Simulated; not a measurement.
## The hydrogen on a lattice site H_F in ZnF2 (P4_2/mnm) at charge −1

Aim: the structure, spin and electronic states of H_F in ZnF2 (P4_2/mnm) with charge −1. The model is a cell of 72 host atoms with 1 F taken out and 1 H put in.

Main program and level: unnamed code; plane-wave PAW DFT, PBEsol; relaxation and single points of a defect supercell at fixed charge in a uniform background.

## Step 1: The structure

The cell holds 72 atoms: 24 Zn, 47 F and 1 H. Cell: a = 9.434 Å, b = 9.434 Å, c = 9.386 Å, α = 90.0°, β = 90.0°, γ = 90.0°. It derives from ZnF2 (space group P4_2/mnm). Nearest the centre at fractional (0.402, 0.598, 0.500): H28 at 0.00 Å, Zn25 at 2.03 Å, Zn68 at 2.04 Å, Zn62 at 2.04 Å, F48 at 2.62 Å, F15 at 2.88 Å, F29 at 2.88 Å, F35 at 2.88 Å. The cell carries charge −1.

Coordinates:

```xyz
72
Lattice="9.4344 0.0000 0.0000 0.0000 9.4344 0.0000 0.0000 0.0000 9.3858" Properties=species:S:1:pos:R:3 pbc="T T T"
Zn    2.3586    2.3586    1.5643
Zn    0.0000    0.0000    0.0000
F     3.2839    3.2839    0.0000
F     3.7919    0.9253    1.5643
F     1.4333    1.4333    0.0000
F     0.9253    3.7919    1.5643
Zn    2.3586    2.3586    4.6929
Zn    0.0000    0.0000    3.1286
F     3.2839    3.2839    3.1286
F     3.7919    0.9253    4.6929
F     1.4333    1.4333    3.1286
F     0.9253    3.7919    4.6929
Zn    2.3586    2.3586    7.8215
Zn    0.0000    0.0000    6.2572
F     3.2839    3.2839    6.2572
F     3.7919    0.9253    7.8215
F     1.4333    1.4333    6.2572
F     0.9253    3.7919    7.8215
Zn    2.3586    7.0758    1.5643
Zn    0.0000    4.7172    0.0000
F     3.2839    8.0011    0.0000
F     3.7919    5.6425    1.5643
F     1.4333    6.1504    0.0000
F     0.9253    8.5090    1.5643
Zn    2.3586    7.0758    4.6929
Zn    0.0000    4.7172    3.1286
F     3.2839    8.0011    3.1286
H     3.7919    5.6425    4.6929
F     1.4333    6.1504    3.1286
F     0.9253    8.5090    4.6929
Zn    2.3586    7.0758    7.8215
Zn    0.0000    4.7172    6.2572
F     3.2839    8.0011    6.2572
F     3.7919    5.6425    7.8215
F     1.4333    6.1504    6.2572
F     0.9253    8.5090    7.8215
Zn    7.0758    2.3586    1.5643
Zn    4.7172    0.0000    0.0000
F     8.0011    3.2839    0.0000
F     8.5090    0.9253    1.5643
F     6.1504    1.4333    0.0000
F     5.6425    3.7919    1.5643
Zn    7.0758    2.3586    4.6929
Zn    4.7172    0.0000    3.1286
F     8.0011    3.2839    3.1286
F     8.5090    0.9253    4.6929
F     6.1504    1.4333    3.1286
F     5.6425    3.7919    4.6929
Zn    7.0758    2.3586    7.8215
Zn    4.7172    0.0000    6.2572
F     8.0011    3.2839    6.2572
F     8.5090    0.9253    7.8215
F     6.1504    1.4333    6.2572
F     5.6425    3.7919    7.8215
Zn    7.0758    7.0758    1.5643
Zn    4.7172    4.7172    0.0000
F     8.0011    8.0011    0.0000
F     8.5090    5.6425    1.5643
F     6.1504    6.1504    0.0000
F     5.6425    8.5090    1.5643
Zn    7.0758    7.0758    4.6929
Zn    4.7172    4.7172    3.1286
F     8.0011    8.0011    3.1286
F     8.5090    5.6425    4.6929
F     6.1504    6.1504    3.1286
F     5.6425    8.5090    4.6929
Zn    7.0758    7.0758    7.8215
Zn    4.7172    4.7172    6.2572
F     8.0011    8.0011    6.2572
F     8.5090    5.6425    7.8215
F     6.1504    6.1504    6.2572
F     5.6425    8.5090    7.8215
```

Known beforehand: the electronic dielectric constant, (2.57, 2.57, 2.68), and the static one, (8.79, 8.79, 6.75), from a response run on this crystal (DFPT, PBEsol) at that run's own cell.

The cell's shortest repeat is 9.4 Å.

Spin is on, and the cell's moment is fixed at 1 μB.

## Step 2: Relaxation, PBEsol

Random displacements of about 0.05 Å break the site symmetry at the start, so that the relaxation can reach a distorted minimum if there is one. Forces are taken at one point at (¼, ¼, ¼). The cell holds 1 electron more than the neutral one, with a uniform background that keeps it neutral on the whole. The electron count is odd, so at least one spin is unpaired; this run locks the moment at 1 μB.

Contents of qm1_M1.relax/input.yaml:

```yaml
crystal:
  lattice:
    - [4.71719313, 0.0, 0.0]
    - [0.0, 4.71719313, 0.0]
    - [0.0, 0.0, 3.12859684]
  atoms:
    - { symbol: Zn, position: [0.5, 0.5, 0.5] }
    - { symbol: Zn, position: [0.0, 0.0, 0.0] }
    - { symbol: F, position: [0.69616388, 0.69616388, 0.0] }
    - { symbol: F, position: [0.80383612, 0.19616388, 0.5] }
    - { symbol: F, position: [0.30383612, 0.30383612, 0.0] }
    - { symbol: F, position: [0.19616388, 0.80383612, 0.5] }
  supercell: [2, 2, 3]
  defects: [{ substitution: { at: 27, symbol: H } }]
total_charge: -1
basis:
  ecutwfc: 420
  xc_grid: 2
hamiltonian:
  xc: pbesol
kpoints:
  mp_grid: { grid: [1, 1, 1], shift: [0.25, 0.25, 0.25] }
magnetization:
  spin_polarized: true
  initial_magnetization: 1
  spin_locking: { lock_magnetization: hard }
scf:
  occupations: { method: fixed }
  max_iter: 100
output:
  forces: true
  charged_corrections: { epsilon: [2.57, 2.57, 2.68], static_epsilon: [8.79, 8.79, 6.75] }
relax:
  f_tol: 0.02
  max_steps: 80
  random_displacement: { amplitude: 0.05, seed: 1962 }
checkpoint:
  write: "../qm1_M1.relax.run"
  compress: false
  write_wavefunctions: true
  write_every: 100000
```

Command:

```sh
> dft run input.yaml --threads 4 --pin off --max-ram 7536MiB --backend cpu --events-out ev --progress --plain --runs-dir out
```

Numbers of over 12 decimals in the logs are rounded to 6 here.

Log:

```text
[... repeated set-up lines and file paths are left out, and long positions are rounded to six places ...]
Engine: dft, aarch64-unknown-linux-gnu
Pseudopotentials: kind: paw
Pseudopotential: Zn, paw, valence charge 12, recommended cutoff 420 eV (normal), Zn.paw
Pseudopotential: F, paw, valence charge 7, recommended cutoff 420 eV (normal), F.paw
Pseudopotential: H, paw, valence charge 1, recommended cutoff 420 eV (normal), H.paw
Functional definition: PBEsol
  exchange = pbesol_x
  correlation = pbesol_c
Crystal: 72 atoms, lattice volume = 835.407 Å³
Basis set: ecut = 420 eV, 16327 PW (Γ), exchange–correlation on 128×128×128 points (8 copies of the dense FFT grid, shifted against one another)
Bands: 382, of which v1, the nominal top of the filled ones, is band 310 counted from 1 (309 counted from 0)
Symmetry: 1 space group operations
k-points: 1
Non-local potential: Zn, projectors of the file, l = 0: 2, l = 1: 2, l = 2: 3, l = 3: 1
Non-local potential: F, projectors of the file, l = 0: 2, l = 1: 2, l = 2: 1
Non-local potential: H, projectors of the file, l = 0: 2, l = 1: 1
PAW form: soft (Blöchl's): semilocal exchange-correlation on the pseudo side does not see the compensation charge
PAW frozen core: Zn, regenerated for the run's functional, and the local potential with it (the file was generated under x = pbe(κ = 0.804, μ = 0.219515), c = pbe(β = 0.066725))
PAW frozen core: F, regenerated for the run's functional, and the local potential with it (the file was generated under x = pbe(κ = 0.804, μ = 0.219515), c = pbe(β = 0.066725))
PAW one-centre angular grid: Zn, 590 points (default); XC on 64 Gauss nodes
PAW one-centre angular grid: F, 110 points (default); XC on 64 Gauss nodes
PAW one-centre angular grid: H, 110 points (default); XC on 64 Gauss nodes
Initial density: superposition of atomic densities (chi_scale 0.1, normalization cell, long waves kept (reshape's long-wave potential 0.54 eV rms))
Starting moments: Σ|m| = 1 μB on 72 of 72 sites
Initial wavefunctions: pseudopotential atomic-orbital guess
Functional: x = pbesol(κ = 0.804, μ = 0.123457), c = pbesol(β = 0.046)
SCF iter   1: F=—  HF=-116479.104210 eV  |F-HF|=—  |Δ(HF+E_count)|=         —  Δρ=9.66e-2 (↑9.52e-2 ↓9.66e-2)  dr2=2.06e2  dr2_m=2.91e-2  M=1.000 μB ∫|m|=1.012 μB  β_m=0.30  ethr=3.10e-3  ⟨swp⟩=4.0  Hψ=2280  notcnv=0  defer=140
preconditioner: auto → Resta (q_TF=auto, 2.595 Å⁻¹)  ε∞=4.3  [insulator: Δε(μ)=0.053 eV  Ē_g=17.556 eV  n_scr=250 (ndim 8)  ℏωp=32.0 eV  f_vac=0.069  ε∞_Penn≈4.3]
spin=Collinear: Resta preconditioning applied to the charge; magnetization (m = ρ↑ − ρ↓) channel mixes plain (no charge-response kernel on spin).
SCF iter   2: F=—  HF=-116421.282059 eV  |F-HF|=—  |Δ(HF+E_count)|=    5.78e1  Δρ=4.51e-2 (↑4.39e-2 ↓4.51e-2)  dr2=4.90e1  dr2_m=9.42e-3  M=1.000 μB ∫|m|=1.023 μB  β_m=0.40  ethr=3.10e-3  ⟨swp⟩=3.0  Hψ=1443  notcnv=0  defer=141
SCF iter   3: F=—  HF=-116403.066181 eV  |F-HF|=—  |Δ(HF+E_count)|=    1.82e1  Δρ=1.50e-2 (↑1.42e-2 ↓1.50e-2)  dr2=7.01e0  dr2_m=2.66e-3  M=1.000 μB ∫|m|=1.040 μB  β_m=0.58  ethr=3.10e-3  ⟨swp⟩=2.0  Hψ=1288  notcnv=0  defer=135
SCF iter   4: F=—  HF=-116399.132034 eV  |F-HF|=—  |Δ(HF+E_count)|=    3.93e0  Δρ=3.02e-3 (↑3.01e-3 ↓3.02e-3)  dr2=2.77e-1  dr2_m=3.47e-4  M=1.000 μB ∫|m|=1.065 μB  β_m=0.79  ethr=1.13e-3  ⟨swp⟩=2.5  Hψ=1264  notcnv=0  defer=139
SCF iter   5: F=—  HF=-116399.444431 eV  |F-HF|=—  |Δ(HF+E_count)|=   3.12e-1  Δρ=3.04e-3 (↑3.04e-3 ↓2.92e-3)  dr2=1.62e-1  dr2_m=2.14e-4  M=1.000 μB ∫|m|=1.073 μB  β_m=0.65  ethr=4.47e-5  ⟨swp⟩=2.5  Hψ=1354  notcnv=0  defer=140
SCF iter   6: F=—  HF=-116399.384147 eV  |F-HF|=—  |Δ(HF+E_count)|=   6.03e-2  Δρ=6.64e-4 (↑6.64e-4 ↓6.19e-4)  dr2=1.47e-2  dr2_m=7.47e-5  M=1.000 μB ∫|m|=1.072 μB  β_m=0.70  ethr=2.62e-5  ⟨swp⟩=2.5  Hψ=1260  notcnv=0  defer=141
SCF iter   7: F=—  HF=-116399.385672 eV  |F-HF|=—  |Δ(HF+E_count)|=   1.53e-3  Δρ=2.64e-4 (↑2.63e-4 ↓2.64e-4)  dr2=2.98e-3  dr2_m=1.56e-5  M=1.000 μB ∫|m|=1.071 μB  β_m=0.75  ethr=2.38e-6  ⟨swp⟩=2.0  Hψ=1244  notcnv=0  defer=141
SCF iter   8: F=—  HF=-116399.388224 eV  |F-HF|=—  |Δ(HF+E_count)|=   2.55e-3  Δρ=1.77e-4 (↑1.77e-4 ↓1.67e-4)  dr2=8.35e-4  dr2_m=1.58e-6  M=1.000 μB ∫|m|=1.070 μB  β_m=0.73  ethr=4.82e-7  ⟨swp⟩=2.0  Hψ=1239  notcnv=0  defer=141
SCF iter   9: F=—  HF=-116399.388535 eV  |F-HF|=—  |Δ(HF+E_count)|=   3.11e-4  Δρ=4.02e-5 (↑4.02e-5 ↓3.65e-5)  dr2=4.10e-5  dr2_m=5.46e-7  M=1.000 μB ∫|m|=1.070 μB  β_m=0.87  ethr=1.35e-7  ⟨swp⟩=2.0  Hψ=1245  notcnv=0  defer=141
SCF iter  10: F=—  HF=-116399.388571 eV  |F-HF|=—  |Δ(HF+E_count)|=   3.57e-5  Δρ=2.36e-5 (↑2.36e-5 ↓2.36e-5)  dr2=1.18e-5  dr2_m=8.72e-9  M=1.000 μB ∫|m|=1.070 μB  β_m=0.74  ethr=1.62e-9  ⟨swp⟩=3.0  Hψ=2010  notcnv=0
SCF iter  11: F=-116399.388571 eV  HF=-116399.388570 eV  |F-HF|=6.38e-7  |Δ(HF+E_count)|=   9.51e-7  Δρ=6.78e-6 (↑6.78e-6 ↓6.74e-6)  dr2=1.28e-6  dr2_m=3.45e-9  M=1.000 μB ∫|m|=1.070 μB  ethr=1.62e-9  ⟨swp⟩=3.0  Hψ=1926  notcnv=0
SCF 1 converged in 11 iterations: F = -116399.388571 eV  dr2 = 1.28e-6
  greatest PAW one-centre occupation: 0.995 electrons in one spin orbital (limit 2), on the Zn atom at site 49 (counted from 0), in its partial waves of l = 2
relax step   1: F+E_penalty+E_count = -116399.38857064 eV  Δ(F+E_penalty+E_count) = +0.000e0 eV  max|allowed force component| = 9.106e-1 eV/Å  Δτ_max = 0.0000 Å  (11 SCF iters, dr2 threshold 1.00e-5 eV, accepted)
[... the SCF cycles and remarks between the steps are left out from here to the last step ...]
relax step   2: F+E_penalty+E_count = -116399.88195524 eV  Δ(F+E_penalty+E_count) = -4.934e-1 eV  max|allowed force component| = 6.000e-1 eV/Å  Δτ_max = 0.0755 Å  (6 SCF iters, dr2 threshold 5.18e-5 eV, accepted)
relax step   3: F+E_penalty+E_count = -116400.29577102 eV  Δ(F+E_penalty+E_count) = -4.138e-1 eV  max|allowed force component| = 1.646e-1 eV/Å  Δτ_max = 0.1047 Å  (7 SCF iters, dr2 threshold 2.25e-5 eV, accepted)
relax step   4: F+E_penalty+E_count = -116400.31701793 eV  Δ(F+E_penalty+E_count) = -2.125e-2 eV  max|allowed force component| = 3.271e-2 eV/Å  Δτ_max = 0.0610 Å  (7 SCF iters, dr2 threshold 2.04e-6 eV, accepted)
SCF iter   1: F=—  HF=-116400.320807 eV  |F-HF|=—  |Δ(HF+E_count)|=         —  Δρ=7.27e-4 (↑7.08e-4 ↓7.27e-4)  dr2=1.03e-2  dr2_m=2.93e-6  M=1.000 μB ∫|m|=1.071 μB  β_m=0.30  ethr=2.16e-5  ⟨swp⟩=5.0  Hψ=1616  notcnv=0  defer=141
SCF iter   2: F=—  HF=-116400.318315 eV  |F-HF|=—  |Δ(HF+E_count)|=   2.49e-3  Δρ=4.93e-4 (↑4.80e-4 ↓4.93e-4)  dr2=4.89e-3  dr2_m=1.49e-6  M=1.000 μB ∫|m|=1.071 μB  β_m=0.61  ethr=1.67e-6  ⟨swp⟩=1.0  Hψ=828  notcnv=0  defer=141
SCF iter   3: F=—  HF=-116400.316274 eV  |F-HF|=—  |Δ(HF+E_count)|=   2.04e-3  Δρ=4.41e-5 (↑4.41e-5 ↓4.33e-5)  dr2=4.23e-5  dr2_m=2.65e-8  M=1.000 μB ∫|m|=1.071 μB  β_m=0.62  ethr=7.90e-7  ⟨swp⟩=2.0  Hψ=1156  notcnv=0  defer=141
SCF iter   4: F=—  HF=-116400.317984 eV  |F-HF|=—  |Δ(HF+E_count)|=   1.71e-3  Δρ=2.42e-5 (↑2.42e-5 ↓2.42e-5)  dr2=1.31e-5  dr2_m=8.31e-9  M=1.000 μB ∫|m|=1.071 μB  β_m=0.66  ethr=6.83e-9  ⟨swp⟩=2.0  Hψ=1204  notcnv=0  defer=135
SCF iter   5: F=—  HF=-116400.317986 eV  |F-HF|=—  |Δ(HF+E_count)|=   1.88e-6  Δρ=7.44e-6 (↑7.29e-6 ↓7.44e-6)  dr2=1.58e-6  dr2_m=9.12e-10  M=1.000 μB ∫|m|=1.071 μB  β_m=0.65  ethr=2.11e-9  ⟨swp⟩=2.0  Hψ=1154  notcnv=0  defer=135
SCF iter   6: F=—  HF=-116400.317986 eV  |F-HF|=—  |Δ(HF+E_count)|=   3.60e-7  Δρ=2.89e-6 (↑2.89e-6 ↓2.86e-6)  dr2=4.43e-7  dr2_m=2.14e-10  M=1.000 μB ∫|m|=1.071 μB  β_m=0.70  ethr=2.56e-10  ⟨swp⟩=2.0  Hψ=1230  notcnv=0  defer=135
SCF iter   7: F=-116400.317986 eV  HF=-116400.317986 eV  |F-HF|=4.25e-9  |Δ(HF+E_count)|=   1.73e-8  Δρ=1.18e-6 (↑1.15e-6 ↓1.18e-6)  dr2=7.31e-8  dr2_m=4.06e-11  M=1.000 μB ∫|m|=1.071 μB  ethr=1.62e-11  ⟨swp⟩=2.0  Hψ=2489  notcnv=0
SCF 5 converged in 7 iterations: F = -116400.317986 eV  dr2 = 7.31e-8
relax step   5: F+E_penalty+E_count = -116400.31798555 eV  Δ(F+E_penalty+E_count) = -9.676e-4 eV  max|allowed force component| = 1.021e-2 eV/Å  Δτ_max = 0.0149 Å  (7 SCF iters, accepted)
NSCF: frozen V_eff on 1 k-points
the band table was solved once a step of the walk had ended and its energy, with any forces and stress, was formed, with the checks that follow a solve (2882 applications of the Hamiltonian). They found nothing against the state; [...]
SCF converged after 7 iterations
Stability checked in part: among states of this total moment the steps that led to this state did not find it unstable. No probe was made; neither looks for a lower state of another moment (fixed_total_moment; see scf.lower_state_search)
Magnetization: 1.0000 μB (310.0000 up, 309.0000 down)
Absolute magnetization: 1.0393 μB (∫|ρ↑−ρ↓|, with the PAW one-centre terms)
Spin contamination: 0.0001 ħ² per cell (⟨S²⟩ above its minimum at these occupations)
Per-site moments (μB) at R_I (Å): [(0.00867576, 0.834231), (0.00857725, 0.835371), (0.00430374, 0.832305), [... 69 left out ...]
Free energy (F): -116400.317986 eV
Harris-Foulkes:  -116400.317986 eV  (|F-HF|=4.25e-9)
Internal energy: -116400.317986 eV  (E = F + TS)
E sigma→0 (E₀):  -116400.317986 eV
Fermi energy:    7.667595 (↑ 7.667595, ↓ 3.974866) eV
--- Per-component energies (eV) ---
  E_band       = -1331.598690
  E_kinetic    = 12840.054486
  E_local      = -68992.182510  (includes V_loc(G=0)·N_el)
  E_nonlocal   = 18486.648608
  E_hartree    = 27638.230328
  E_xc         = -6906.921915
  E_vxc        = -5972.646953  (∫ρ·V_xc dr)
  E_paw        = -52302.364070  (= ΣΔE_a)
  E_vpaw       = -12970.017711  (= ΣTr[D̂ρ^β])
  E_aug_tail   = 0.084786  (compensation charges beyond the density's cutoff)
  E_ewald      = -47184.999020
  E_core_change = 21.131322  (= ΣΔE_core)
  E_smearing   = -0.000000  (= −TS)
  E_closure    = -0.000000  (closes the sum)
  E_deformation_potential = -11.887241  (in the stress; not in F)
  Σ components = -116400.317986   (vs F -116400.317986, Δ=0.00e0)
--- Forces (eV/Å), atoms counted from 1 ---
  atom   1  Zn     0.00129182    -0.00092560     0.00023319
  atom   2  Zn    -0.00014486     0.00036711     0.00016802
  [... 6 atoms left out ...]
  atom   9  F      0.00076068     0.00031752    -0.00197760
  [... 5 atoms left out ...]
  atom  15  F      0.00035439    -0.00087919     0.00251994
  [... 9 atoms left out ...]
  atom  25  Zn     0.00980867    -0.01021528     0.00006539
  [... 2 atoms left out ...]
  atom  28  H     -0.00634281     0.00751266    -0.00031073
  atom  29  F     -0.00142254    -0.00025038    -0.00191474
  [... 5 atoms left out ...]
  atom  35  F     -0.00036081     0.00015507     0.00119658
  [... 12 atoms left out ...]
  atom  48  F      0.00019037    -0.00063752     0.00024368
  [... 13 atoms left out ...]
  atom  62  Zn     0.00050734    -0.00082034    -0.00210833
  [... 5 atoms left out ...]
  atom  68  Zn    -0.00045429    -0.00035093     0.00105003
  [... 2 atoms left out ...]
  atom  71  F      0.00077476    -0.00033365     0.00277108
  [... 1 atom left out ...]
  max |Σ_I F_I| component: 2.58e-5 eV/Å
--- Charged-cell corrections in eV (Makov–Payne, q = -1.000 e, ε = [8.790, 8.790, 6.750]) ---
  F (periodic)     = -116400.317986  (uncorrected; the corrections below are reported, never added to it)
  E_corr1          = +0.267975  (monopole, q²α_M/2ε̄L, of the cell on which ε is isotropic)
  F Makov-Payne    = -116400.050011  (F + E_corr1; no measured alignment; for a localised charge, not one spread in a band: unchecked)
  no potential alignment in this run, which stands beside a crystal: run the host's input off dft write-host-input, and read the two finished runs by dft place-levels (neither reads a slab, a wire or a sheet, whose cell leaves a vacuum)
--- Band table (eV) ---
  k-point 0 ↑: bands = ["-18.1445", "-18.0039", "-17.9865", "-17.9636", [... 374 left out ...] "17.0135", "17.0168", "17.0540", "17.1030"]
  k-point 0 ↓: bands = ["-18.1348", "-17.9945", "-17.9772", "-17.9538", [... 374 left out ...] "17.0550", "17.0608", "17.0972", "17.1444"]
--- Relaxed structure (5 steps of the walk, 5 accepted, 0 SCFs on fresh bases) ---
  F+E_penalty+E_count = -116400.31798555 eV   max|allowed force component| = 1.021e-2 eV/Å
  atoms:
    - { symbol: Zn, position: [0.249437, 0.251053, 0.166579] }
    - { symbol: Zn, position: [-0.002995, 0.002799, -0.000122] }
    [... 6 atoms left out ...]
    - { symbol: F, position: [0.345284, 0.352044, 0.335394] }
    [... 5 atoms left out ...]
    - { symbol: F, position: [0.345606, 0.351889, 0.664650] }
    [... 9 atoms left out ...]
    - { symbol: Zn, position: [0.262368, 0.737441, 0.499880] }
    [... 2 atoms left out ...]
    - { symbol: H, position: [0.403307, 0.596342, 0.499887] }
    - { symbol: F, position: [0.155695, 0.648123, 0.334568] }
    [... 5 atoms left out ...]
    - { symbol: F, position: [0.155478, 0.648234, 0.664902] }
    [... 12 atoms left out ...]
    - { symbol: F, position: [0.597031, 0.402927, 0.499867] }
    [... 13 atoms left out ...]
    - { symbol: Zn, position: [0.490368, 0.509284, 0.342403] }
    [... 5 atoms left out ...]
    - { symbol: Zn, position: [0.490553, 0.509396, 0.657380] }
    [... 2 atoms left out ...]
    - { symbol: F, position: [0.647600, 0.654654, 0.664354] }
    [... 1 atom left out ...]
```

It took 3.3 min on 4 threads of Arm Neoverse V2, shared host; peak memory 3.6 GiB; 13 min of CPU time.

Relaxation path:

```csv
step,energy less that of the first step (eV),largest force component (eV/Å)
1,0.0000,0.9106
2,-0.4934,0.6000
3,-0.9072,0.1646
4,-0.9284,0.0327
5,-0.9294,0.0102
```

The atoms that moved most (Å, from the sites as typed, ahead of the random displacement, the mean shift of all atoms taken out):

| atom | dx | dy | dz | length |
| --- | --- | --- | --- | --- |
| Zn25 | 0.122 | -0.122 | 0.000 | 0.173 |
| Zn62 | -0.085 | 0.084 | 0.086 | 0.148 |
| Zn68 | -0.084 | 0.085 | -0.086 | 0.147 |
| F30 | 0.062 | -0.060 | 0.000 | 0.086 |
| F54 | -0.027 | 0.028 | -0.063 | 0.073 |
| F42 | -0.027 | 0.028 | 0.062 | 0.073 |
| F33 | 0.041 | -0.042 | -0.013 | 0.060 |
| F27 | 0.040 | -0.040 | 0.015 | 0.059 |

The largest force component ends at 0.0102 eV/Å, within the tolerance of 0.02 eV/Å. The energy fell by 0.93 eV, counted from the randomly displaced start.

Neighbours of H28 at the end:

```
atom  distance (Å)
Zn62         1.880
Zn68         1.880
Zn25         1.882
 F48         2.583
  F9         2.828
 F71         2.828
 F15         2.830
 F65         2.831
 F33         2.846
 F27         2.847
 F29         2.847
 F35         2.847
```

(Part 1 of 2 ends here.)

[Logs are printed without paths, hosts, clocks, repeated set-up lines and the standing remarks that a program may print on its own settings, such as how far it seeks lower states.]

[Hosts, paths, dates, database ids (printed as entryN), source tags and the programs' standing remarks are cut or masked in the printed files.]

[A defect's name tells the site on which it was built; relaxed atoms can leave that site.]

[For some hosts the program warned that the k-mesh of the response run may be too coarse for force constants and the static dielectric constant; such warnings are not shown here.]
